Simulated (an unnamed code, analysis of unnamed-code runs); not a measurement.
# V_P under the (001) surface of Sr4P2O: energy against depth, part 3 of 3

Question: does neutral V_P prefer the (001) surface of Sr4P2O or the inside, and by how much? The same defect is put at one site in each of several layers from the top towards the middle of one slab. Model: a cell of 56 host atoms with 1 P taken out.

unnamed code; plane-wave PAW DFT, PBE and LDA; a slab with vacuum, neutral defects.

So far. Step 2 (The clean slab): On a dense mesh the slab's energy differs by 53 meV an atom, so the supercells take one more k-point along each vector. Step 3 (Does the supercell reconstruct?): Atoms end at most 0.40 Å from the small cell's positions: the larger cell lets the slab distort, and the defects are built on the new structure.

### 5. Energies and states

Level of this step: plane-wave PAW DFT, PBE, periodic cell with vacuum; single point of a neutral defect in a slab on the structure relaxed with PBE (unnamed code).

Single points on the relaxed structures give the energies, all at one sampling, and show where the defect's states lie.

File layer1_M1.point.pbe/input.yaml:

```yaml
crystal:
  lattice:
    - [9.628512, 0.0, 0.0]
    - [0.0, 9.628512, 0.0]
    - [0.0, 0.0, 27.0]
  atoms:
    - { symbol: Sr, position: [0.26037924, 0.21648127, 0.75303968] }
    - { symbol: Sr, position: [0.50017866, 0.5324277, 0.24989118] }
    - { symbol: Sr, position: [0.50007956, 0.23765446, 0.64307284] }
    - { symbol: Sr, position: [0.25238952, 0.50036746, 0.65240832] }
[... 11 atom lines left out ...]
    - { symbol: Sr, position: [0.50006825, 0.76633821, 0.65670483] }
[... 11 atom lines left out ...]
    - { symbol: Sr, position: [0.73967376, 0.21621933, 0.75310338] }
[... 2 atom lines left out ...]
    - { symbol: Sr, position: [0.74769469, 0.50029473, 0.65251939] }
[... 23 atom lines left out ...]
    - { symbol: O, position: [1.00047023, 1.00129025, 0.34517358] }
basis:
  ecutwfc: 420
  xc_grid: 2
hamiltonian:
  xc: pbe
kpoints:
  mp_grid: { grid: [2, 2, 1] }
magnetization:
  spin_polarized: true
  initial_magnetization: 1
  spin_locking: { lock_magnetization: hard }
scf:
  occupations: { method: fermi_dirac, width: 0.01 }
  max_iter: 100
output:
  forces: true
  eigenvalues: true
  eigenstates: { localisation: true }
  populations: true
  write_density: true
  write_potential: true
  volumetric_format: npy
checkpoint:
  write: "../layer1_M1.point.pbe.run"
  compress: false
  write_wavefunctions: false
  write_every: 100000
```

Command:

```sh
> dft run input.yaml --threads 4 --pin off --max-ram 18841MiB --backend cpu --events-out ev --progress --plain --runs-dir out
```

Numbers of over 12 decimals in the logs are rounded to 6 here.

Log:

```text
[...]
Crystal: 55 atoms, lattice volume = 2503.123 Å³
Basis set: ecut = 420 eV, 48823 PW (Γ), exchange–correlation on 144×144×384 points (8 copies of the dense FFT grid, shifted against one another)
Bands: 277, of which v1, the nominal top of the filled ones, is band 222 counted from 1 (221 counted from 0)
Symmetry: 1 space group operations
[...]
k-points: 4
[...]
Starting moments: Σ|m| = 1 μB on 55 of 55 sites
[...]
SCF iter   1: F=—  HF=-129390.338872 eV  |F-HF|=—  |Δ(HF+E_count)|=         —  Δρ=2.82e-2 (↑2.76e-2 ↓2.82e-2)  dr2=1.62e2  dr2_m=9.58e-3  M=1.000 μB ∫|m|=1.004 μB  β_m=0.30  ethr=3.10e-3  ⟨swp⟩=15.0  Hψ=15765  notcnv=0  defer=89
[...]
spin=Collinear: LDOS preconditioning applied to the charge; magnetization (m = ρ↑ − ρ↓) channel mixes plain (no charge-response kernel on spin).
SCF iter   2: F=—  HF=-129351.672473 eV  |F-HF|=—  |Δ(HF+E_count)|=    3.87e1  Δρ=9.73e-3 (↑9.60e-3 ↓9.73e-3)  dr2=2.21e1  dr2_m=4.98e-3  M=1.000 μB ∫|m|=1.007 μB  β_m=0.33  ethr=3.10e-3  ⟨swp⟩=4.6  Hψ=5418  notcnv=0  defer=356
[...]
SCF iter  23: F=-129347.566098 eV  HF=-129347.566098 eV  |F-HF|=4.15e-9  |Δ(HF+E_count)|=   9.92e-9  Δρ=2.66e-7 (↑2.66e-7 ↓2.30e-7)  dr2=8.60e-9  dr2_m=3.62e-10  M=1.000 μB ∫|m|=1.118 μB  ethr=5.05e-12  ⟨swp⟩=12.1  Hψ=14597  notcnv=0
SCF 1 converged in 23 iterations: F = -129347.566098 eV  dr2 = 8.60e-9
[...]
WARN: The output density's exchange-correlation potential varies sharply where the density is thin. Do not read a vacuum level from v_tot or v_xc, or from such a field of the output density. [...]
SCF converged after 23 iterations
Stability checked in part: among states of this total moment the steps that led to this state did not find it unstable. No probe was made; neither looks for a lower state of another moment (fixed_total_moment; see scf.lower_state_search)
Magnetization: 1.0000 μB (222.0000 up, 221.0000 down)
Absolute magnetization: 1.1182 μB (∫|ρ↑−ρ↓|, with the PAW one-centre terms)
[...]
Per-site moments (μB) at R_I (Å): [(0.00422839, 1.020208), (0.00102942, 1.055123), (0.00235057, 1.004290), [... 52 left out ...]
Free energy (F): -129347.566098 eV
[...]
Internal energy: -129347.564168 eV  (E = F + TS)
E sigma→0 (E₀):  -129347.565133 eV
Entropy (-TS):   -0.001930 eV (-0.035 meV/atom)
Fermi energy:    4.338792 (↑ 4.525949, ↓ 3.941329) eV
[...]
--- Forces (eV/Å), atoms counted from 1 ---
  atom   1  Sr    -0.00113678     0.00388868     0.00897007
  atom   2  Sr     0.00097149     0.00161122    -0.00735569
  atom   3  Sr     0.00148081    -0.00561690     0.01132044
  atom   4  Sr     0.00007598    -0.00309546     0.01054233
  [... 7 atoms left out ...]
  atom  12  O      0.01029493    -0.01428814    -0.01858034
  [... 1 atom left out ...]
  atom  14  Sr     0.00106074    -0.00475690    -0.00356958
  [... 1 atom left out ...]
  atom  16  Sr     0.00013667    -0.00026172     0.00854150
  [... 11 atoms left out ...]
  atom  28  Sr     0.00171552     0.00493916     0.00851430
  [... 2 atoms left out ...]
  atom  31  Sr     0.00127104    -0.00094232     0.00940040
  [... 8 atoms left out ...]
  atom  40  O     -0.01184936    -0.01533260    -0.01977415
  [... 1 atom left out ...]
  atom  42  Sr    -0.00003542    -0.00579280    -0.00383454
  [... 13 atoms left out ...]
  max |Σ_I F_I| component: 2.66e-5 eV/Å
--- Band table (eV; the first three rows and the last of 8) ---
[...]
[... further k-points left out ...]
--- Löwdin populations: 55 sites ---
  site symbol       q [e]    m [muB]
     0     Sr      8.6060     0.0514
     1     Sr      8.4602     0.0095
     2     Sr      8.5081     0.0100
     3     Sr      8.5598     0.0088
  [... 7 atoms left out ...]
    11      O      7.3896     0.0012
  [... 1 atom left out ...]
    13     Sr      8.5483     0.0220
  [... 1 atom left out ...]
    15     Sr      8.5527     0.0260
  [... 11 atoms left out ...]
    27     Sr      8.6065     0.0520
  [... 2 atoms left out ...]
    30     Sr      8.5602     0.0088
  [... 8 atoms left out ...]
    39      O      7.3896     0.0012
  [... 1 atom left out ...]
    41     Sr      8.5485     0.0222
  [... 13 atoms left out ...]
  spilling = 0.024266 (of n_electrons = 443.000000)
```

Elapsed: 8.4 min, on 4 threads of Arm Neoverse V1, shared host; peak memory 12 GiB; 33 min of CPU time.

From eigenstates.tsv, first k-point; energies on the run's zero. The participation number counts the atoms that a state is spread over, of 55; bands count from 0.

| spin | band | energy (eV) | occupation | participation | largest share on | share |
| --- | --- | --- | --- | --- | --- | --- |
| down | 215 | 2.591 | 1.00 | 9.3 | P36 | 0.17 |
| down | 216 | 2.647 | 1.00 | 9.8 | P9 | 0.17 |
| down | 217 | 2.737 | 1.00 | 6.3 | P50 | 0.20 |
| down | 218 | 2.930 | 1.00 | 9.3 | P9 | 0.16 |
| down | 219 | 2.979 | 1.00 | 9.0 | P9 | 0.16 |
| down | 220 | 3.468 | 1.00 | 14.6 | Sr1 | 0.11 |
| down | 221 | 4.152 | 0.00 | 20.8 | Sr19 | 0.08 |
| down | 222 | 4.513 | 0.00 | 33.1 | Sr32 | 0.05 |
| down | 223 | 4.554 | 0.00 | 31.8 | Sr15 | 0.07 |
| down | 224 | 4.632 | 0.00 | 13.7 | Sr28 | 0.14 |
| down | 225 | 4.740 | 0.00 | 21.2 | Sr14 | 0.10 |
| up | 218 | 2.929 | 1.00 | 9.3 | P9 | 0.16 |
| up | 219 | 2.978 | 1.00 | 9.0 | P9 | 0.16 |
| up | 220 | 3.417 | 1.00 | 14.9 | Sr1 | 0.11 |
| up | 221 | 4.043 | 1.00 | 20.0 | Sr19 | 0.08 |
| up | 222 | 4.420 | 1.00 | 30.5 | Sr32 | 0.06 |
| up | 223 | 4.497 | 0.95 | 25.1 | Sr28 | 0.09 |
| up | 224 | 4.553 | 0.07 | 21.8 | Sr28 | 0.12 |
| up | 225 | 4.699 | 0.00 | 22.0 | Sr42 | 0.09 |
| up | 226 | 4.766 | 0.00 | 22.9 | Sr32 | 0.08 |
| up | 227 | 4.870 | 0.00 | 32.8 | Sr29 | 0.05 |
| up | 228 | 4.938 | 0.00 | 32.5 | Sr15 | 0.05 |

Valence electrons by atom (Löwdin), nearest atoms first, with the excess over far atoms of the same element, which can also hold differences between inequivalent host sites (the log counts sites from 0):

| atom | distance from the centre (Å) | electrons | excess |
| --- | --- | --- | --- |
| Sr31 | 3.15 | 8.560 | 0.080 |
| Sr4 | 3.16 | 8.560 | 0.080 |
| Sr16 | 3.31 | 8.553 | 0.073 |
| Sr3 | 3.35 | 8.508 | 0.028 |
| Sr28 | 3.55 | 8.607 | 0.127 |
| Sr1 | 3.55 | 8.606 | 0.126 |
| O40 | 3.76 | 7.390 | 0.005 |
| O12 | 3.77 | 7.390 | 0.005 |

The atoms' spheres hold 0.13 of the 1 μB, none over 0.02 μB.

Valence density in the ca plane at fractional y = 0.488, through the centre, with atoms of Sr and P and O within 0.45 Å of it. It is the smooth field of the valence electrons, not physical close to the nuclei.

Ten steps, logarithmic in the rise over the least value, from '0' (0.0 e/Å³) to '9' (2.6 e/Å³), each cell a mean:
```
47999854467656653223467666642100000000000000
35788643456666543223456666532100000000000000
22444322344555433344345554421100000000000000
11222111223333335676543333221000000000000000
21111111112222357999743222111000000000000000
22111111111122358999852211110000000000000000
22111111111222358999852111110000000000000000
11221111122333347898642111110000000000000000
12333322233444434565422111110000000000000000
24677642345666543332222111110000000000000000
36899863456666653222222111110000000000000000
47999974457646654322222111110000000000000000
47999964456656654222222111110000000000000000
35788753346666643222222111110000000000000000
23455422234555443443322111110000000000000000
12222211223333345777532111110000000000000000
21111111112222358999742111110000000000000000
22111111111122358999852111110000000000000000
21111111111222358999852221110000000000000000
11111111122333346888643332211000000000000000
12233212234444434555444444321000000000000000
24566532345666543333445665432100000000000000
36899753456666653223456666542100000000000000
47999864467546653223467656642100000000000000
```
Columns run along c (16.0 Å, from fractional 0.41 to 1.00 of the cell), rows up along a (9.6 Å). Atoms in or near the plane, at fractional coordinates: Sr at (0.65, 0.25), Sr at (0.46, 0.50), P at (0.57, 0.50), Sr at (0.65, 0.75), Sr at (0.45, 0.00), P at (0.73, 0.00), P at (0.57, 0.00).

Electrostatic potential energy in the ca plane at fractional y = 0.488, through the centre, with atoms of Sr and P and O within 0.45 Å of it. With pseudopotentials it is smooth inside the atoms' cores, unlike the true potential.

Values in eV, 13 rows by 16 columns, each cell a mean:
```
-10 -42  -2  -5 -41  -1   5   4 -29  -9   8   7   7   6   6   6
  1  -2   3   6   3   4  -3   2   4   6   8   7   6   6   6   6
  5   5   6   6   6  -2 -49 -21   5   7   7   6   6   6   6   6
  5   6   6   6   6  -4 -60 -29   4   7   7   6   6   6   6   6
  2   0   4   6   5   3 -11  -3   6   7   7   7   6   6   6   6
 -9 -40  -4   1 -27   0   4   5   8   8   8   7   7   6   6   6
-21 -64 -11  -6 -58  -8   6   7   8   8   8   7   7   6   6   6
 -4 -24  -1   3 -12   2   3   4   7   8   7   7   7   6   6   6
  4   3   5   6   6   1 -25  -8   5   7   7   7   6   6   6   6
  5   6   6   6   6  -5 -63 -32   4   7   7   6   6   6   6   6
  4   4   5   6   6   0 -35 -13   6   7   7   7   6   6   6   6
 -1  -7   2   4  -3   4   1   3   0   4   8   7   6   6   6   6
-15 -54  -4  -9 -54  -3   6   4 -40 -15   8   7   7   6   6   6
```
Columns run along c (16.0 Å, from fractional 0.41 to 1.00 of the cell; values clipped at the 3rd and 97th percentile), rows up along a (9.6 Å). Atoms in or near the plane, at fractional coordinates: Sr at (0.65, 0.25), Sr at (0.46, 0.50), P at (0.57, 0.50), Sr at (0.65, 0.75), Sr at (0.45, 0.00), P at (0.73, 0.00), P at (0.57, 0.00).

Against the clean slab and P (black phosphorus):

| layer | depth (Å) | total moment (μB) | formation energy (eV) | against the deepest layer (eV) |
| --- | --- | --- | --- | --- |
| 1 | 0.56 | 1 | 3.30 | -0.34 |
| 2 | 4.91 | 1 | 3.64 | 0.00 |

### 6. The same structures under LDA

LDA on the same structures tests whether the order of the layers belongs to the functional.

layer1_M1.point.lda/input.yaml, as its differences from layer1_M1.point.pbe/input.yaml of step 5:

```diff
@@ -22,3 +22,3 @@
 hamiltonian:
-  xc: pbe
+  xc: lda
 kpoints:
@@ -31,3 +31,3 @@
   occupations: { method: fermi_dirac, width: 0.01 }
-  max_iter: 100
+  max_iter: 80
 output:
@@ -37,7 +37,4 @@
   populations: true
-  write_density: true
-  write_potential: true
-  volumetric_format: npy
 checkpoint:
-  write: "../layer1_M1.point.pbe.run"
+  write: "../layer1_M1.point.lda.run"
   compress: false
```

Log:

```text
[...]
Crystal: 55 atoms, lattice volume = 2503.123 Å³
Basis set: ecut = 420 eV, 48823 PW (Γ), exchange–correlation on 144×144×384 points (8 copies of the dense FFT grid, shifted against one another)
Bands: 277, of which v1, the nominal top of the filled ones, is band 222 counted from 1 (221 counted from 0)
Symmetry: 1 space group operations
[...]
k-points: 4
[...]
Starting moments: Σ|m| = 1 μB on 55 of 55 sites
[...]
SCF iter   1: F=—  HF=-125652.088710 eV  |F-HF|=—  |Δ(HF+E_count)|=         —  Δρ=2.66e-2 (↑2.60e-2 ↓2.66e-2)  dr2=1.55e2  dr2_m=1.12e-2  M=1.000 μB ∫|m|=1.005 μB  β_m=0.30  ethr=3.10e-3  ⟨swp⟩=15.5  Hψ=15771  notcnv=0  defer=70
[...]
[... 8 atoms left out ...]
  atom  40  O     -0.00626684    -0.03581265     0.07275332
  [... 1 atom left out ...]
  atom  42  Sr     0.11021998     0.04441631    -0.45413788
  [... 13 atoms left out ...]
  max |Σ_I F_I| component: 6.10e-5 eV/Å
--- Band table (eV; the first three rows and the last of 8) ---
[...]
[... further k-points left out ...]
--- Löwdin populations: 55 sites ---
  site symbol       q [e]    m [muB]
     0     Sr      8.6181     0.0443
     1     Sr      8.4797     0.0124
     2     Sr      8.5234     0.0092
     3     Sr      8.5735     0.0074
  [... 7 atoms left out ...]
    11      O      7.3696     0.0014
  [... 1 atom left out ...]
    13     Sr      8.5689     0.0268
  [... 1 atom left out ...]
    15     Sr      8.5652     0.0202
  [... 11 atoms left out ...]
    27     Sr      8.6184     0.0447
  [... 2 atoms left out ...]
    30     Sr      8.5739     0.0074
  [... 8 atoms left out ...]
    39      O      7.3697     0.0014
  [... 1 atom left out ...]
    41     Sr      8.5691     0.0270
  [... 13 atoms left out ...]
  spilling = 0.024862 (of n_electrons = 443.000000)
[key lines of the parts left out:]
SCF converged after 17 iterations
Magnetization: 1.0000 μB (222.0000 up, 221.0000 down)
Free energy (F): -125610.028003 eV
Fermi energy:    4.029391 (↑ 4.223507, ↓ 3.655678) eV
```

Wall time 5.8 min (4 threads); peak memory 12 GiB.

Against the clean slab and P (black phosphorus):

| layer | depth (Å) | total moment (μB) | formation energy (eV) | against the deepest layer (eV) |
| --- | --- | --- | --- | --- |
| 1 | 0.56 | 1 | 3.20 | -0.39 |
| 2 | 4.91 | 1 | 3.59 | 0.00 |

The highest layer obtained now stands −0.39 eV from the deepest, against −0.34 eV before.

### 7. Summary of results

| Item | Value |
| --- | --- |
| highest less deepest of the layers obtained (PBE) | -0.34 eV |
| layer of the lowest energy (PBE) | 1 |
| highest less deepest of the layers obtained (LDA) | -0.39 eV |
| layer of the lowest energy (LDA) | 1 |

Under PBE V_P is 0.34 eV lower in layer 1 than in layer 2, 4.9 Å down, so it segregates to the surface. At 600 K the Boltzmann factor between the best layer and the deepest is about 701 a site, entropy of vibration left out. The functionals give the same layer as lowest. In layer 1 the held moment leaves filled levels above empty ones of the other spin, so that state is a constrained one and its energy an upper bound. The clean slab's gap at this sampling is 1.20 eV. Limits: neutral states alone; one site a layer, which need not be the same crystallographic site in every layer, at most four layers; one defect on one side of the slab, 9.6 Å from its images and with no dipole correction; the deepest layer of so thin a slab is not yet bulk, and the thickness was not varied; the in-plane lattice is the database's, not relaxed here; no adsorbates, no temperature.

[Logs are printed without paths, hosts, clocks, repeated set-up lines and the standing remarks that a program may print on its own settings, such as how far it seeks lower states.]

[Hosts, paths, dates, database ids (printed as entryN), source tags and the programs' standing remarks are cut or masked in the printed files.]

[Maps of the electrostatic potential energy from the unnamed code leave out the sawtooth potential of an applied field or a dipole correction, so their vacuum need not be flat.]
